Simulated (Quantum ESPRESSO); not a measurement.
# Gd2CCl2: which magnetic order is lowest

Does Gd2CCl2 prefer parallel or opposed moments, or none?

Program: Quantum ESPRESSO 7.5. Level of theory: revPBE; plane waves with SSSP 1.3 efficiency PBE potentials, no spin-orbit coupling. Results are calculated unless marked as measured.

**1. Set-up**

Symmetry: P-3m1, No. 164, trigonal system. Conventional cell: a = 3.763 Å, b = 3.763 Å, c = 9.459 Å, α = 90.00°, β = 90.00°, γ = 120.00°. Nearest to Gd lie 3 C at 2.57 Å and 3 Cl at 2.81 Å. Nearest to C lie 6 Gd at 2.57 Å. Nearest to Cl lie 3 Gd at 2.81 Å. Farther neighbours and most contacts between anions are not listed.

The cell comes from the Crystallography Open Database.

**2. Start 1: ferro ++**

The signs are those of the starting moments on the seeded atoms, the atoms that are given a moment.

File pw.in:

```
&CONTROL
  calculation = 'scf'
  prefix = 'pwscf'
  outdir = './tmp'
  pseudo_dir = './pseudo'
  disk_io = 'nowf'
  tprnfor = .true.
  tstress = .true.
/
&SYSTEM
  ibrav = 0
  celldm(1) = 8
  nat = 5
  ntyp = 3
  ecutwfc = 45
  ecutrho = 360
  nbnd = 44
  input_dft = 'revpbe'
  occupations = 'smearing'
  smearing = 'fd'
  degauss = 0.01469973
  nspin = 2
  starting_magnetization(1) = 0.3889
  starting_magnetization(2) = 0
  starting_magnetization(3) = 0
/
&ELECTRONS
  conv_thr = 1d-08
  electron_maxstep = 150
  mixing_beta = 0.3
/
ATOMIC_SPECIES
Gd    157.2500 Gd.paw.z_18.atompaw.wentzcovitch.v1.2.upf
C      12.0110 C.pbe-n-kjpaw_psl.1.0.0.UPF
Cl     35.4500 cl_pbe_v1.4.uspp.F.UPF
CELL_PARAMETERS alat
   0.8889507906005    0.0000000000000    0.0000000000000
  -0.4444753953003    0.7698539673833    0.0000000000000
   0.0000000000000    0.0000000000000    2.2344357913341
ATOMIC_POSITIONS crystal
Gd      0.3333333333    0.6666666667    0.3547500000
Gd      0.6666666667    0.3333333333    0.6452500000
C       0.0000000000    0.0000000000    0.5000000000
Cl      0.3333333333    0.6666666667    0.8343000000
Cl      0.6666666667    0.3333333333    0.1657000000
K_POINTS automatic
6 6 6 0 0 0
```

Launch:

```
$ OMP_NUM_THREADS=1 mpirun -n 2 pw.x -nk 2 -in pw.in > pw.out
```

The program printed:

```text
Program PWSCF v.7.5 starts

     file Gd.paw.z_18.atompaw.wentzcovitch.v1.2.upf: wavefunction(s)  6S 0P 5D 0D 4F 0F renormalized
     file C.pbe-n-kjpaw_psl.1.0.0.UPF: wavefunction(s)  2S 2P renormalized

     IMPORTANT: XC functional enforced from input :
     Exchange-correlation= REVPBE
                           (   1   4   4   4   0   0   0)
     Any further DFT definition will be discarded
     Please, verify this is what you really want

     Message from routine setup:
     using ibrav=0 with symmetry is DISCOURAGED, use correct ibrav instead

     K-points division:     npool     =       2
     Subspace diagonalization in iterative solution of the eigenvalue problem:

     G-vector sticks info
     --------------------
     sticks:   dense  smooth     PW     G-vecs:    dense   smooth      PW
     Sum        1261     637    187                90311    31913    5255

     Using Slab Decomposition

     bravais-lattice index     =            0
     lattice parameter (alat)  =       8.0000  a.u.
     unit-cell volume          =     782.9318 (a.u.)^3
     number of atoms/cell      =            5
     number of atomic types    =            3
     number of electrons       =        54.00
     number of Kohn-Sham states=           44
     kinetic-energy cutoff     =      45.0000  Ry
     charge density cutoff     =     360.0000  Ry
     scf convergence threshold =      1.0E-08
     mixing beta               =       0.3000
     number of iterations used =            8  plain     mixing
     Exchange-correlation= REVPBE
                           (   1   4   4   4   0   0   0)

     celldm(1)=   8.000000  celldm(2)=   0.000000  celldm(3)=   0.000000
     celldm(4)=   0.000000  celldm(5)=   0.000000  celldm(6)=   0.000000

     crystal axes: (cart. coord. in units of alat)
               a(1) = (   0.888951   0.000000   0.000000 )
               a(2) = (  -0.444475   0.769854   0.000000 )
               a(3) = (   0.000000   0.000000   2.234436 )

     reciprocal axes: (cart. coord. in units 2 pi/alat)
               b(1) = (  1.124922  0.649474 -0.000000 )
               b(2) = (  0.000000  1.298948  0.000000 )
               b(3) = (  0.000000 -0.000000  0.447540 )

     PseudoPot. # 1 for Gd read from file:
     Gd.paw.z_18.atompaw.wentzcovitch.v1.2.upf
     Pseudo is Projector augmented-wave + core cor, Zval = 18.0
     Generated using ATOMPAW code
     Shape of augmentation charge: BESSEL
     Using radial grid of 1110 points,  8 beta functions with:
                l(1) =   0
                l(2) =   0
                l(3) =   1
                l(4) =   1
                l(5) =   2
                l(6) =   2
                l(7) =   3
                l(8) =   3
     Q(r) pseudized with 0 coefficients

     PseudoPot. # 2 for C  read from file:
     C.pbe-n-kjpaw_psl.1.0.0.UPF
     Pseudo is Projector augmented-wave + core cor, Zval =  4.0
     Generated using "atomic" code by A. Dal Corso  v.5.1
     Shape of augmentation charge: PSQ
     Using radial grid of 1073 points,  4 beta functions with:
                l(1) =   0
                l(2) =   0
                l(3) =   1
                l(4) =   1
     Q(r) pseudized with 0 coefficients

     PseudoPot. # 3 for Cl read from file:
     cl_pbe_v1.4.uspp.F.UPF
     Pseudo is Ultrasoft + core correction, Zval =  7.0
     Generated by new atomic code, or converted to UPF format
     Using radial grid of  909 points,  6 beta functions with:
                l(1) =   0
                l(2) =   0
                l(3) =   1
                l(4) =   1
                l(5) =   2
                l(6) =   2
     Q(r) pseudized with  8 coefficients,  rinner =    1.300   1.300   1.300
                                                       1.300   1.300

     atomic species   valence    mass     pseudopotential
     Gd               18.00   157.25000     Gd( 1.00)
     C                 4.00    12.01100     C ( 1.00)
     Cl                7.00    35.45000     Cl( 1.00)

     Starting magnetic structure
     atomic species   magnetization
     Gd              0.389
     C               0.000
     Cl              0.000

     12 Sym. Ops., with inversion, found

   Cartesian axes

     site n.     atom                  positions (alat units)
         1        Gd     tau(   1) = (  -0.0000000   0.5132360   0.7926661  )
         2        Gd     tau(   2) = (   0.4444754   0.2566180   1.4417697  )
         3        C      tau(   3) = (   0.0000000   0.0000000   1.1172179  )
         4        Cl     tau(   4) = (  -0.0000000   0.5132360   1.8641898  )
         5        Cl     tau(   5) = (   0.4444754   0.2566180   0.3702460  )

     number of k points=    34  Fermi-Dirac smearing, width (Ry)=  0.0147
                       cart. coord. in units 2pi/alat
        k(    1) = (   0.0000000   0.0000000   0.0000000), wk =   0.0046296
        k(    2) = (   0.0000000   0.0000000   0.0745900), wk =   0.0092593
        k(    3) = (   0.0000000   0.0000000   0.1491801), wk =   0.0092593
        k(    4) = (   0.0000000   0.0000000  -0.2237701), wk =   0.0046296
        k(    5) = (   0.0000000   0.2164913   0.0000000), wk =   0.0277778
        [... 29 further k-points ...]

     Dense  grid:    90311 G-vectors     FFT dimensions: (  45,  45, 108)

     Smooth grid:    31913 G-vectors     FFT dimensions: (  32,  32,  80)

     Check: negative core charge=   -0.000003
     Generating pointlists ...
     new r_m :   0.2505 (alat units)  2.0039 (a.u.) for type    1
     new r_m :   0.2505 (alat units)  2.0039 (a.u.) for type    2
     new r_m :   0.2742 (alat units)  2.1936 (a.u.) for type    3

     Initial potential from superposition of free atoms

     starting charge      53.9896, renormalised to      54.0000

     negative rho (up, down):  1.471E-02 1.522E-02
     Starting wfcs are   76 randomized atomic wfcs
     Checking if some PAW data can be deallocated...

     Self-consistent Calculation

     iteration #  1     ecut=    45.00 Ry     beta= 0.30
     Davidson diagonalization with overlap
     ethr =  1.00E-02,  avg # of iterations =  2.1

     negative rho (up, down):  1.489E-02 1.533E-02

     total energy              =   -1454.25584231 Ry
     estimated scf accuracy    <       1.71504547 Ry

     total magnetization       =    13.96 Bohr mag/cell
     absolute magnetization    =    14.55 Bohr mag/cell

     iteration #  2     ecut=    45.00 Ry     beta= 0.30
     Davidson diagonalization with overlap
     ethr =  3.18E-03,  avg # of iterations =  2.4

     negative rho (up, down):  1.494E-02 1.535E-02

     total energy              =   -1454.07468951 Ry
     estimated scf accuracy    <       2.39117733 Ry

     total magnetization       =    12.85 Bohr mag/cell
     absolute magnetization    =    12.99 Bohr mag/cell

     iteration #  3     ecut=    45.00 Ry     beta= 0.30
     Davidson diagonalization with overlap
     ethr =  3.18E-03,  avg # of iterations =  1.5

     negative rho (up, down):  1.499E-02 1.535E-02

     total energy              =   -1454.73115468 Ry
     estimated scf accuracy    <       0.50242475 Ry

     total magnetization       =    14.02 Bohr mag/cell
     absolute magnetization    =    14.63 Bohr mag/cell

     [... further iterations left out ...]

     iteration # 12     ecut=    45.00 Ry     beta= 0.30
     Davidson diagonalization with overlap
     ethr =  2.17E-09,  avg # of iterations =  2.4

     negative rho (up, down):  1.470E-02 1.476E-02

     total energy              =   -1454.83291723 Ry
     estimated scf accuracy    <       0.00000026 Ry

     total magnetization       =    14.02 Bohr mag/cell
     absolute magnetization    =    14.32 Bohr mag/cell

     iteration # 13     ecut=    45.00 Ry     beta= 0.30
     Davidson diagonalization with overlap
     ethr =  4.85E-10,  avg # of iterations =  5.1

     negative rho (up, down):  1.470E-02 1.476E-02

     total energy              =   -1454.83291785 Ry
     estimated scf accuracy    <       0.00000009 Ry

     total magnetization       =    14.02 Bohr mag/cell
     absolute magnetization    =    14.31 Bohr mag/cell

     iteration # 14     ecut=    45.00 Ry     beta= 0.30
     Davidson diagonalization with overlap
     ethr =  1.62E-10,  avg # of iterations =  4.9

     negative rho (up, down):  1.470E-02 1.476E-02

     total energy              =   -1454.83291799 Ry
     estimated scf accuracy    <       0.00000006 Ry

     total magnetization       =    14.02 Bohr mag/cell
     absolute magnetization    =    14.31 Bohr mag/cell

     iteration # 15     ecut=    45.00 Ry     beta= 0.30
     Davidson diagonalization with overlap
     ethr =  1.18E-10,  avg # of iterations =  3.2

     negative rho (up, down):  1.470E-02 1.476E-02

     Magnetic moment per site  (integrated on atomic sphere of radius R)
     atom   1 (R=0.250)  charge= 14.6476  magn=  6.8810
     atom   2 (R=0.250)  charge= 14.6476  magn=  6.8810
     atom   3 (R=0.250)  charge=  4.1476  magn= -0.1188
     atom   4 (R=0.274)  charge=  6.2258  magn= -0.0076
     atom   5 (R=0.274)  charge=  6.2258  magn= -0.0076

     End of self-consistent calculation

     [... lines left out ...]
     the Fermi energy is     8.8701 ev

!    total energy              =   -1454.83291803 Ry
     estimated scf accuracy    <          9.2E-09 Ry
     smearing contrib. (-TS)   =      -0.00837248 Ry
     internal energy E=F+TS    =   -1454.82454556 Ry

     The total energy is F=E-TS. E is the sum of the following terms:
     one-electron contribution =    -363.45797595 Ry
     hartree contribution      =     212.95425563 Ry
     xc contribution           =     -70.94392307 Ry
     ewald contribution        =    -294.90834947 Ry
     one-center paw contrib.   =    -938.46855269 Ry

     total magnetization       =    14.02 Bohr mag/cell
     absolute magnetization    =    14.31 Bohr mag/cell

     convergence has been achieved in  15 iterations

     negative rho (up, down):  1.470E-02 1.476E-02

     Forces acting on atoms (cartesian axes, Ry/au):

     atom    1 type  1   force =    -0.00000000   -0.00000000   -0.00697789
     atom    2 type  1   force =     0.00000000    0.00000000    0.00697789
     atom    3 type  2   force =     0.00000000    0.00000000    0.00000000
     atom    4 type  3   force =     0.00000000    0.00000000   -0.00568143
     atom    5 type  3   force =    -0.00000000   -0.00000000    0.00568143

     Total force =     0.012726     Total SCF correction =     0.000291

     Computing stress (Cartesian axis) and pressure

     negative rho (up, down):  1.470E-02 1.476E-02
          total   stress  (Ry/bohr**3)                   (kbar)     P=       17.57
   0.00012785   0.00000000   0.00000000           18.81        0.00        0.00
   0.00000000   0.00012785   0.00000000            0.00       18.81        0.00
   0.00000000   0.00000000   0.00010266            0.00        0.00       15.10

=------------------------------------------------------------------------------=
   JOB DONE.
=------------------------------------------------------------------------------=
```

The job ended after 3.3 min (2 MPI ranks of Arm Neoverse V2, shared host; peak memory 1.2 GiB).

Spin moment in the atom's sphere by atom:

```tsv
atom	spin moment in the atom's sphere (μB)
Gd1	6.88
Gd2	6.88
C3	-0.12
Cl4	-0.01
Cl5	-0.01
```

Numbers from this step:

```
smearing term TS       : 0.1139 eV
pressure               : 1.757 GPa
magnetization          : 14.02 μB
absolute magnetization : 14.31 μB
final state            : ferromagnetic
```

Spin density in the ac plane at fractional y = 0.333, with atoms of Gd and Cl within 0.2 Å of it.

Ten even steps from '0' (-0.01 × 1e0 e/Å³) to '9' (9.87 × 1e0 e/Å³), each cell a mean:
```
00000000000000
00000000000000
00000000000000
00000000000000
00000000000000
00000000000000
00000000111000
00000002575200
00000003797300
00000001343100
00000000000000
00000000000000
00000000000000
00000000000000
00000000000000
00000000000000
00000000000000
00000000000000
00000000000000
00000000000000
00000000000000
00000000000000
00000000000000
00000000000000
```
Columns run along a (3.8 Å), rows up along c (9.5 Å). Atoms in or near the plane, at fractional coordinates: Gd at (0.67, 0.65), Cl at (0.67, 0.17).

Valence density in the ac plane at fractional y = 0.333, with atoms of Gd and Cl within 0.2 Å of it. It is the smooth field of the valence electrons, not physical close to the nuclei.

Values in e/Å³, 24 rows by 14 columns, each cell a mean:
```
 0  0  0  0  0  0  0  0  0  0  0  0  0  0
 0  0  0  0  0  0  0  0  0  0  0  0  0  0
 0  0  0  0  0  0  0  0  0  0  0  0  0  0
 0  0  0  0  0  0  0  0  0  0  0  0  0  0
 0  0  0  0  0  0  0  0  0  0  0  0  0  0
 0  0  0  0  0  0  0  0  0  1  0  0  0  0
 0  0  0  0  0  0  1  1  3  3  3  1  1  0
 0  0  0  0  0  0  2  5  8 10  8  4  2  0
 0  0  0  0  0  1  2  6 11 13 10  6  2  0
 0  0  0  0  0  0  1  3  6  7  6  3  1  0
 0  0  0  0  0  0  0  1  1  2  1  1  0  0
 0  0  0  0  0  0  0  0  0  0  0  0  0  0
 0  0  0  0  0  0  0  0  0  0  0  0  0  0
 0  0  0  0  0  0  0  0  0  0  0  0  0  0
 0  0  0  0  0  0  0  0  0  0  0  0  0  0
 0  0  0  0  0  0  0  0  0  0  0  0  0  0
 0  0  0  0  0  0  0  0  0  0  0  0  0  0
 0  0  0  0  0  0  0  1  1  1  1  1  0  0
 0  0  0  0  0  0  1  1  2  2  2  1  1  0
 0  0  0  0  0  0  1  2  1  0  1  2  1  0
 0  0  0  0  0  0  1  2  1  1  1  2  1  0
 0  0  0  0  0  0  0  1  1  1  1  1  0  0
 0  0  0  0  0  0  0  0  0  0  0  0  0  0
 0  0  0  0  0  0  0  0  0  0  0  0  0  0
```
Columns run along a (3.8 Å), rows up along c (9.5 Å). Atoms in or near the plane, at fractional coordinates: Gd at (0.67, 0.65), Cl at (0.67, 0.17).

(Continued in part 2 of 3.)

[Logs and program files are shortened in this print: banners, set-up blocks, solver, clock and traceback lines can be left out without a mark of their own.]

[Logs are printed without paths, hosts, clocks, repeated set-up lines and the standing remarks that a program may print on its own settings, such as how far it seeks lower states.]

[Hosts, paths, dates, database ids (printed as entryN), source tags and the programs' standing remarks are cut or masked in the printed files.]

[Where a cell is said to come from a database of computed structures, the database is the Materials Project.]
